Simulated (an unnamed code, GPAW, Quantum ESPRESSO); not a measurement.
## Simulated XPS, UPS and emission spectra of BaS

What would valence photoemission of BaS look like, and what sets its shape?

From the literature, measured:
- Band energy, S L2,3 X-ray emission energy of the feature assigned to Ba 5p-derived bands, absolute emission energy (not referenced to the valence band maximum): 147.1 eV (soft X-ray emission spectroscopy; commercial 99.7% powder pressed on carbon tape, handled without air exposure; Additional feature in core-level emission, assigned to Ba 5p by aligning calculated and experimental energy scales; absolute energy includes S 2p core level, spin-orbit component not stated). “Satellite-Dominated Sulfur L2,3 X-ray Emission of Alkaline Earth Metal Sulfides”, 2023, pmc:9909793.

Method: DFT, PBEsol, plane-wave PAW, default files, scalar-relativistic, in the first sound run; inputs show where later runs differ, in the unnamed code, Quantum ESPRESSO 7.5 and GPAW 26.7.0.

**1. The structure**

It takes space group Fm-3m (No. 225, cubic). The conventional cell has a = 6.388 Å, b = 6.388 Å, c = 6.388 Å, α = 90.00°, β = 90.00°, γ = 90.00°. Ba has 6 S at 3.19 Å nearest. Nearest to S lie 6 Ba at 3.19 Å. Farther neighbours and most contacts between anions are not listed.

**2. Self-consistent run, DOS and bands**

The base run gives the projected DOS, from which the spectra are built. The DOS is taken on a denser mesh than the density.

Contents of input.yaml:

```yaml
crystal:
  lattice:
    - [0.0, 3.19375, 3.19375]
    - [3.19375, 0.0, 3.19375]
    - [3.19375, 3.19375, 0.0]
  atoms:
    - { symbol: Ba, position: [0.0, 0.0, 0.0] }
    - { symbol: S, position: [0.5, 0.5, 0.5] }
kpoints:
  mp_grid: { grid: [8, 8, 8] }
  band_path:
    path:
      - [[0.0, 0.0, 0.0], [0.5, 0.0, 0.5], [0.625, 0.25, 0.625]]
      - [[0.375, 0.375, 0.75], [0.0, 0.0, 0.0], [0.5, 0.5, 0.5], [0.5, 0.25, 0.75], [0.5, 0.0, 0.5]]
    npoints: 15
scf:
  occupations: { method: fermi_dirac, width: 0.02 }
  n_extra_bands: 8
hamiltonian:
  xc: pbesol
  pseudopotentials: { kind: paw }
output:
  forces: true
  stress: true
  dos:
    projected: true
    de: 0.05
    e_range: [-30, 12]
    nscf_kmesh: { grid: [14, 14, 14] }
  fatbands: true
```

Command:

```console
> dft run input.yaml --threads 4 --pin off --max-ram 8192MiB --backend cpu --events-out ev --progress --plain --runs-dir out
```

Numbers of over 12 decimals in the logs are rounded to 6 here.

Output:

```text
scf.n_extra_bands = 8 over 8 filled bands (N_el = 16.0): the run solves 16 bands
Engine: dft, x86_64-unknown-linux-gnu
Pseudopotentials: kind: paw
Pseudopotential: Ba, paw, valence charge 10, recommended cutoff 420 eV (normal), Ba.paw
Pseudopotential: S, paw, valence charge 6, recommended cutoff 420 eV (normal), S.paw
Functional definition: PBEsol
  exchange = pbesol_x
  correlation = pbesol_c
Crystal: 2 atoms, lattice volume = 65.153 Å³
Basis set: ecut = 420 eV, 1243 PW (Γ), exchange–correlation on 64×64×64 points (8 copies of the dense FFT grid, shifted against one another)
Bands: 16, of which v1, the nominal top of the filled ones, is band 8 counted from 1 (7 counted from 0)
Symmetry: 48 space group operations
Space group: Fm-3m (ITA 225), of the structure as read, at distance tolerance 4.0e-5 Å
k-points: 29 of 512
Non-local potential: Ba, projectors of the file, l = 0: 3, l = 1: 2, l = 2: 2, l = 3: 2
Non-local potential: S, projectors of the file, l = 0: 2, l = 1: 2, l = 2: 2
PAW form: soft (Blöchl's): semilocal exchange-correlation on the pseudo side does not see the compensation charge
PAW frozen core: Ba, regenerated for the run's functional, and the local potential with it (the file was generated under x = pbe(κ = 0.804, μ = 0.219515), c = pbe(β = 0.066725))
PAW frozen core: S, regenerated for the run's functional, and the local potential with it (the file was generated under x = pbe(κ = 0.804, μ = 0.219515), c = pbe(β = 0.066725))
PAW one-centre angular grid: Ba, 194 points (default); XC on 64 Gauss nodes
PAW one-centre angular grid: S, 110 points (default); XC on 64 Gauss nodes
Initial density: superposition of atomic densities (neutral atoms: chi_scale 0, normalization atom), corrected by the library's trained network
Initial wavefunctions: pseudopotential atomic-orbital guess
Functional: x = pbesol(κ = 0.804, μ = 0.123457), c = pbesol(β = 0.046)
SCF iter   1: F=—  HF=-6751.800269 eV  |F-HF|=—  |Δ(HF+E_count)|=         —  Δρ=4.35e-3  dr2=2.73e-2  ethr=1.77e-3  ⟨swp⟩=9.7  Hψ=3728  notcnv=0  defer=3
preconditioner: auto → none  [insulator: Δε(μ)=1.950 eV  Ē_g=13.253 eV  σ=0.020 eV  W_gap=1.00  n_scr=14 (ndim 8)  ℏωp=17.2 eV  f_vac=0.000  D(μ)=0.00/eV (n_scr^D=0)  ε∞_Penn≈2.7]
SCF iter   2: F=—  HF=-6751.792622 eV  |F-HF|=—  |Δ(HF+E_count)|=   7.65e-3  Δρ=1.69e-3  dr2=2.53e-3  ethr=1.71e-4  ⟨swp⟩=3.0  Hψ=1036  notcnv=0  defer=80
SCF iter   3: F=—  HF=-6751.791872 eV  |F-HF|=—  |Δ(HF+E_count)|=   7.51e-4  Δρ=5.58e-4  dr2=1.82e-4  ethr=1.58e-5  ⟨swp⟩=2.4  Hψ=645  notcnv=0  defer=81
SCF iter   4: F=—  HF=-6751.791883 eV  |F-HF|=—  |Δ(HF+E_count)|=   1.16e-5  Δρ=9.01e-5  dr2=5.52e-6  ethr=1.14e-6  ⟨swp⟩=2.6  Hψ=582  notcnv=0  defer=81
SCF iter   5: F=—  HF=-6751.791875 eV  |F-HF|=—  |Δ(HF+E_count)|=   8.11e-6  Δρ=4.02e-5  dr2=2.08e-6  ethr=3.45e-8  ⟨swp⟩=2.2  Hψ=541  notcnv=0  defer=81
SCF iter   6: F=—  HF=-6751.791875 eV  |F-HF|=—  |Δ(HF+E_count)|=   5.47e-7  Δρ=1.39e-5  dr2=2.49e-7  ethr=1.30e-8  ⟨swp⟩=2.3  Hψ=473  notcnv=0  defer=81
SCF iter   7: F=-6751.791875 eV  HF=-6751.791875 eV  |F-HF|=4.65e-9  |Δ(HF+E_count)|=   6.98e-8  Δρ=2.18e-6  dr2=6.34e-9  ethr=6.25e-10  ⟨swp⟩=9.4  Hψ=2654  notcnv=0
SCF 1 converged in 7 iterations: F = -6751.791875 eV  dr2 = 6.34e-9
  greatest PAW one-centre occupation: 0.955 electrons in one spin orbital (limit 2), on the Ba atom at site 0 (counted from 0), in its partial waves of l = 0
NSCF: frozen V_eff on 92 k-points
NSCF: frozen V_eff on 104 k-points
SCF converged after 7 iterations
Free energy (F): -6751.791875 eV
Harris-Foulkes:  -6751.791875 eV  (|F-HF|=4.65e-9)
Internal energy: -6751.791875 eV  (E = F + TS)
E sigma→0 (E₀):  -6751.791875 eV
Fermi energy:    6.717630 eV
--- Per-component energies (eV) ---
  E_band       = -52.542024
  E_kinetic    = 275.767040
  E_local      = -402.478025  (includes V_loc(G=0)·N_el)
  E_nonlocal   = 86.660035
  E_hartree    = 126.768392
  E_xc         = -263.881820
  E_vxc        = -224.118154  (∫ρ·V_xc dr)
  E_paw        = -5724.603314  (= ΣΔE_a)
  E_vpaw       = -41.910773  (= ΣTr[D̂ρ^β])
  E_aug_tail   = -0.000000  (compensation charges beyond the density's cutoff)
  E_ewald      = -850.237565
  E_core_change = 0.213382  (= ΣΔE_core)
  E_smearing   = -0.000000  (= −TS)
  E_closure    = 0.000000  (closes the sum)
  Σ components = -6751.791875   (vs F -6751.791875, Δ=0.00e0)
--- Forces (eV/Å), atoms counted from 1 ---
  atom   1  Ba    -0.00000000     0.00000000    -0.00000000
  atom   2  S      0.00000000    -0.00000000     0.00000000
  max |Σ_I F_I| component: 1.02e-29 eV/Å
--- Stress (GPa, compression-positive) ---
       -1.151234      -0.000000       0.000000
        0.000000      -1.151234       0.000000
        0.000000       0.000000      -1.151234
  P = ⅓ Tr σ = -1.1512 GPa (-11.512 kbar)
--- Band table (eV; the first three rows and the last of 29) ---
  k-point 0: bands = [... 4 lower, -4.6060, 5.6757, 5.6757, 5.6757, 9.1743, 9.5579, 9.5579, 9.5579, ... 4 higher]
  k-point 1: bands = [... 4 lower, -4.2639, 5.2694, 5.4790, 5.4790, 9.5030, 9.7806, 9.7806, 9.8003, ... 4 higher]
  k-point 2: bands = [... 4 lower, -3.7901, 4.5393, 5.0853, 5.0853, 9.6885, 10.4079, 10.4079, 10.9938, ... 4 higher]
  k-point 28: bands = [... 4 lower, -3.9392, 4.5945, 5.2342, 5.2342, 9.8754, 9.8754, 11.9917, 12.5239, ... 4 higher]
```

Wall time 2.1 s (4 threads of Intel Xeon at 2.60GHz (Ice Lake), shared host); peak memory 0.42 GiB.

Reading the cycles: dr2 is the Hartree energy of the density residual (eV), the measure of convergence; HF is the Harris–Foulkes estimate of the energy, which meets the free energy F at convergence.

This step gave:

| Property | Result |
| --- | --- |
| free energy | -6751.7919 eV |
| Fermi energy | 6.718 eV |
| symmetry operations | 48 |
| pressure | -1.151 GPa |
| gap on the k-mesh | 2.081 eV |
| zero of energy | valence-band maximum |
| share of occupied states in no projected shell | 0.0185 of the occupied states in the window |
| gap on the path | 2.081 eV |
| least direct gap on the path | 2.189 eV |
| valence top on path | 0 eV |

Electronic bands along the path, in eV, zero at the valence-band maximum; v1 is the highest filled band, c1 the lowest empty one:

```
          point      v4     v3     v2     v1    c1    c2    c3    c4
              Γ  -10.28   0.00   0.00   0.00  3.50  3.88  3.88  3.88
0.53 of the way   -9.66  -1.25  -0.15  -0.15  2.68  4.73  5.38  5.89
              X  -10.19  -0.46  -0.11  -0.11  2.08  5.99  6.02  7.60
0.47 of the way  -10.02  -0.47  -0.35  -0.23  2.37  6.30  6.30  6.81
              U   -9.66  -0.91  -0.56  -0.48  3.23  5.83  6.61  6.70
      jump to K   -9.66  -0.91  -0.56  -0.48  3.23  5.83  6.61  6.70
0.47 of the way   -9.34  -1.45  -0.88  -0.33  4.05  4.79  5.04  6.07
              Γ  -10.28   0.00   0.00   0.00  3.50  3.88  3.88  3.88
0.53 of the way   -9.41  -1.23  -0.64  -0.64  4.07  4.84  4.84  5.48
              L   -9.00  -1.91  -1.03  -1.03  5.39  5.56  6.37  6.37
0.53 of the way   -9.34  -1.41  -0.78  -0.70  4.53  4.73  6.71  6.80
              W   -9.62  -1.08  -0.44  -0.44  4.20  4.20  6.32  6.85
0.53 of the way   -9.90  -0.58  -0.47  -0.26  2.64  6.11  6.17  6.86
              X  -10.19  -0.46  -0.11  -0.11  2.08  5.99  6.02  7.60
```

Of the projections kept (Ba s, Ba p, S s, S p, not projected), the largest for each band there; the rest of the weight can lie on other orbitals:

```
point        v4        v3        v2        v1                  c1                  c2                  c3                  c4
    Γ  S s 0.71  S p 0.97  S p 0.97  S p 0.97           Ba s 0.70  not projected 1.00  not projected 1.00  not projected 1.00
    X  S s 0.93  S p 0.91  S p 0.95  S p 0.95  not projected 1.00  not projected 1.00           Ba s 0.57  not projected 1.00
    U  S s 0.75  S p 0.84  S p 0.93  S p 0.90  not projected 0.94  not projected 0.97  not projected 0.99  not projected 1.00
    K  S s 0.75  S p 0.84  S p 0.93  S p 0.90  not projected 0.94  not projected 0.97  not projected 0.99  not projected 1.00
    Γ  S s 0.71  S p 0.97  S p 0.97  S p 0.97           Ba s 0.70  not projected 1.00  not projected 1.00  not projected 1.00
    L  S s 0.69  S p 0.69  S p 0.93  S p 0.93  not projected 1.00  not projected 0.63  not projected 0.98  not projected 0.98
```

The electronic bands as a text plot (rows in eV, shown from -8.0 to 4.8 only):

```
    4.6 |   ++++            +++ ++++      +++ ++     ++++  +
    4.0 |+++++             +   +++++++++++++++           ++
    3.5 |+++++            +          ++++                  ++
    3.0 |     +          +                                   +
    2.4 |      ++++    ++                                     ++
    1.9 |          ++++                                         +
    1.4 |
    0.8 |
    0.3 |
   -0.2 |***********************************             ********
   -0.8 |   **    **    ************      ***************  ***
   -1.3 |     ****        ********           **       *****
   -1.9 |                                      *******
   -2.4 |
   -2.9 |
   -3.5 |
   -4.0 |
   -4.5 |
   -5.1 |
   -5.6 |
   -6.1 |
   -6.7 |
   -7.2 |
   -7.7 |
         Γ           X  U|K            Γ         L        W     X
```

The DOS has structure finer than the step of the table below, so its rows give means over 1 eV, whole bins alone (the curve runs from -27.4 to 8.12 eV). Peaks (eV: height): total -25.9: 20, -11.1: 14.8, -0.5: 7.28, 6.3: 4.38; Ba 5p -11.8: 2.93, -11.1: 14.4; S 3p -0.5: 6.63; S 3s -11.9: 1.05, -9.4: 2.32; Ba 6s -25.9: 0.257, -1.5: 0.428, 5.6: 0.604, 7.7: 0.240.

The DOS by E, zero at the valence-band maximum; means over each step; values in states/eV/cell:

```
E (eV)   total   Ba 5p     S 3p     S 3s    Ba 6s    Ba 6p  Ba 5s
   -26    2.00  3.8e-5   0.0219  0.00145   0.0257        0   1.95
   -25       0       0        0        0        0        0      0
   -24       0       0        0        0        0        0      0
   -23       0       0        0        0        0        0      0
   -22       0       0        0        0        0        0      0
   -21       0       0        0        0        0        0      0
   -20       0       0        0        0        0        0      0
   -19       0       0        0        0        0        0      0
   -18       0       0        0        0        0        0      0
   -17       0       0        0        0        0        0      0
   -16       0       0        0        0        0        0      0
   -15       0       0        0        0        0        0      0
   -14       0       0        0        0        0        0      0
   -13       0       0        0        0        0        0      0
   -12    1.83    1.29   0.0203    0.424   0.0886        0      0
   -11    4.17    4.02   0.0896   0.0402   0.0144        0      0
   -10   0.898   0.214  0.00495    0.631   0.0449        0      0
    -9    1.10  0.0649  0.00421    0.745   0.0275    0.257      0
    -8       0       0        0        0        0        0      0
    -7       0       0        0        0        0        0      0
    -6       0       0        0        0        0        0      0
    -5       0       0        0        0        0        0      0
    -4       0       0        0        0        0        0      0
    -3       0       0        0        0        0        0      0
    -2   0.398       0    0.297  0.00277   0.0823  0.00330      0
    -1    3.91       0     3.44   0.0133    0.193   0.0725      0
     0    1.69       0     1.56  0.00114  0.00501   0.0483      0
     1       0       0        0        0        0        0      0
     2  0.0858       0  0.00107        0   8.6e-6   2.0e-5      0
     3   0.633       0   0.0144   1.3e-4  0.00183   1.8e-4      0
     4    1.34       0   0.0361   0.0214   0.0753  0.00140      0
     5    2.05       0   0.0940   0.0540    0.344  0.00694      0
     6    3.15       0    0.113   0.0354    0.352  0.00582      0
     7    2.49       0   0.0482  0.00679    0.111  0.00218      0
```

This run's widths, added to any smearing of the DOS itself: Gaussian 0.1 eV, Lorentzian 0.05 eV plus 0.03 an eV of depth. The intensity by binding energy, zero at the valence-band maximum; values in % of the maximum within 13 eV:

```
binding energy (eV)  21.2 eV  100 eV  1486.7 eV  8047.8 eV
                 -1    0.382   0.411      0.118     0.0714
                  0     8.26    8.30       1.29      0.211
                  1     53.0    53.4       8.20       1.44
                  2     1.92    2.00      0.435      0.215
                  3    0.267   0.332      0.175      0.141
                  4    0.116   0.200      0.191      0.172
                  5   0.0653   0.183      0.246      0.228
                  6   0.0420   0.224      0.352      0.326
                  7   0.0293   0.359      0.573      0.521
                  8   0.0216   0.865       1.21       1.05
                  9        -    9.76       8.79       6.61
                 10        -    10.2       12.8       10.7
                 11        -    15.6       88.9       88.9
                 12        -    11.6       30.1       28.5
                 13        -   0.914       2.70       2.62
                 14        -   0.352       1.02       1.01
                 15        -   0.204      0.563      0.576
                 16        -   0.144      0.376      0.404
                 17        -   0.116      0.287      0.328
                 18        -   0.105      0.245      0.303
                 19        -   0.105      0.233      0.313
                 20        -   0.117      0.248      0.361
                 21        -   0.146      0.298      0.465
                 22        -   0.208      0.412      0.679
                 23        -   0.351      0.681       1.17
                 24        -   0.777       1.49       2.62
                 25        -    3.06       5.86       10.4
                 26        -    14.2       27.2       48.3
                 27        -    1.89       3.62       6.41
```

Maxima picked by a test of local sharpness, so broad peaks and shoulders can be missing; peaks within 0.45 eV of a curve's cut are left out. Valence peaks, by row:

```
photon energy (eV)  binding energy (eV)  height (% of the maximum within 13 eV)  main shell  its share (%)
              21.2                1.253                                   37.59        S 3p          99.63
              21.2               0.5028                                     100        S 3p          99.73
               100                25.85                                   15.87       Ba 5s          97.73
               100                11.75                                   15.94        S 3s          62.71
               100                 11.1                                   17.88       Ba 5p          75.02
               100                9.453                                   29.98        S 3s          95.36
               100                1.253                                   38.33        S 3p          97.77
               100               0.5028                                     100        S 3p          99.78
              1487                25.85                                   30.32       Ba 5s          99.57
              1487                 11.1                                     100       Ba 5p          97.97
              1487                9.503                                   28.76        S 3s           69.8
              1487                1.303                                   6.443        S 3p          83.73
              1487               0.5028                                   14.82        S 3p          97.44
              8048                25.85                                   53.91       Ba 5s          99.79
              8048                 11.1                                     100       Ba 5p          98.74
              8048                9.503                                   22.23        S 3s          60.22
```

The intensity has structure finer than the step of the table below, so its rows give means over 1 eV, whole bins alone (the curve runs from -27.4 to 1.42 eV). Peaks (eV: height): S K-beta -0.7: 99.8; S L2,3 -11.8: 34.5, -9.5: 99.8.

Shapes are the site's partial DOS without matrix elements, which overweights lines from ligand s bands. Intensity against emission energy less the core level's binding energy, zero at the valence-band maximum; means over each step; values in % of the unpolarised maximum:

```
emission energy less the core level's binding energy (eV)  S K-beta  S L2,3
                                                      -26     0.309  0.0964
                                                      -25     0.185  0.0640
                                                      -24    0.0814  0.0511
                                                      -23    0.0594  0.0558
                                                      -22    0.0548  0.0647
                                                      -21    0.0559  0.0770
                                                      -20    0.0599  0.0938
                                                      -19    0.0661   0.117
                                                      -18    0.0747   0.151
                                                      -17    0.0866   0.204
                                                      -16     0.104   0.291
                                                      -15     0.130   0.459
                                                      -14     0.182   0.870
                                                      -13     0.334    3.08
                                                      -12      1.10    24.6
                                                      -11      1.79    12.8
                                                      -10     0.725    49.6
                                                       -9     0.484    52.0
                                                       -8     0.415    3.96
                                                       -7     0.500    1.19
                                                       -6     0.685   0.603
                                                       -5      1.04   0.369
                                                       -4      1.85   0.252
                                                       -3      4.36   0.189
                                                       -2      21.8   0.459
                                                       -1      80.4    1.05
                                                        0      51.0   0.218
```

Sums over each group's atoms; left-over states aren't shared out by site. Site centres, by row:

```
group  element  shell  occupied states  centre of occupied part (eV)  centre up to the window's top (eV)
  Ba1       Ba     5s            1.951                        -25.86                              -25.86
  Ba1       Ba     6s           0.4815                        -6.094                               2.068
  Ba1       Ba     5p            5.596                        -11.19                              -11.19
  Ba1       Ba     6p           0.3811                        -6.475                              -5.946
   S2        S     3s            1.858                        -9.997                              -9.057
   S2        S     3p            5.435                        -1.093                              -0.684
```

(Part 1 of 7 ends here.)

[Logs are printed without paths, hosts, clocks, repeated set-up lines and the standing remarks that a program may print on its own settings, such as how far it seeks lower states.]

[Hosts, paths, dates, database ids (printed as entryN), source tags and the programs' standing remarks are cut or masked in the printed files.]

[Maps of the electrostatic potential energy from the unnamed code leave out the sawtooth potential of an applied field or a dipole correction, so their vacuum need not be flat; work functions include it.]

[Peak lists hold at most the 14 tallest peaks of each spectrum; further lines can be left out.]
